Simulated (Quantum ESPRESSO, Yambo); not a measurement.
A series of runs on NaF (Villiaumite).

The database entry behind the starting cell differs from later determinations by our own check (0.1 to 0.3 % short, probably kX units), so it need not match the best structure at ambient conditions.

```xyz
2
Lattice="0.0000 2.3100 2.3100 2.3100 0.0000 2.3100 2.3100 2.3100 0.0000" Properties=species:S:1:pos:R:3 pbc="T T T"
Na    0.0000    0.0000    0.0000
F     2.3100    2.3100    2.3100
```

The cell and positions come from the Crystallography Open Database and are kept as given unless a step says otherwise.

G0W0 on PBE (4×4×4 mesh, Godby-Needs plasmon pole) with the bands raised and the other setting held. Program: Yambo 5.3.0.

```tsv
run	1000 / bands	G0W0 gap (eV)
298 bands, screening to 210.9 eV	3.356	10.600
143 bands, screening to 210.9 eV	6.993	10.518
81 bands, screening to 210.9 eV	12.35	10.429
44 bands, screening to 210.9 eV	22.73	10.372
24 bands, screening to 210.9 eV	41.67	10.473
```

Question: Fit the values against 1000 / bands by a straight line and predict the withheld run, 216 bands, screening to 210.9 eV (1000 / bands = 4.63). How good is the prediction?

Least squares: the means are x = 17.42 and y = 10.478 eV; Σ(x − x̄)(y − ȳ) = -2.579 and Σ(x − x̄)² = 948.3, so the slope is -0.00272.

G0W0: 10.526 −0.00272 x eV, with an r.m.s. residual of 0.068 eV. It predicts 10.513 eV; the run gave 10.570 eV, a miss of +0.057 eV, 25 % of the range of the series. The form is too simple for this series: the cheapest rung is not yet where the law holds.

With all rows in place the slope between neighbours lies between -0.02324 and +0.005283, so the series is no line and its intercept is not to be trusted.

Bands and cutoff are coupled, so one setting never gives the basis limit.

Limits: not at the basis limit; coarse k mesh.

Measured cost of this study's runs, whether or not they are used above (PBE, NaF, 2 atoms, cutoff 76 Ry), all on 4 MPI ranks of Arm Neoverse V1, shared host:

| program | run | k-mesh | bands | wall time |
| --- | --- | --- | --- | --- |
| Quantum ESPRESSO's pw.x | SCF | 8×8×8 | – | 3.7 s |
| Quantum ESPRESSO's pw.x | states at fixed density | 4×4×4 | 298 | 17 s |

Each time is that of one step. Some steps read the files of earlier runs, which need not all be listed here.

[Paths, hosts, dates, memory and timing lines, banners, echoed tables and standing remarks are left out of the program output.]

[Logs are printed without paths, hosts, clocks, repeated set-up lines and the standing remarks that a program may print on its own settings, such as how far it seeks lower states.]

[Runs of the session that timed out or met a known fault of the program may be left out.]

[Hosts, paths, dates, database ids (printed as entryN), source tags and the programs' standing remarks are cut or masked in the printed files.]

[This study's Quantum ESPRESSO runs used version 7.5.]
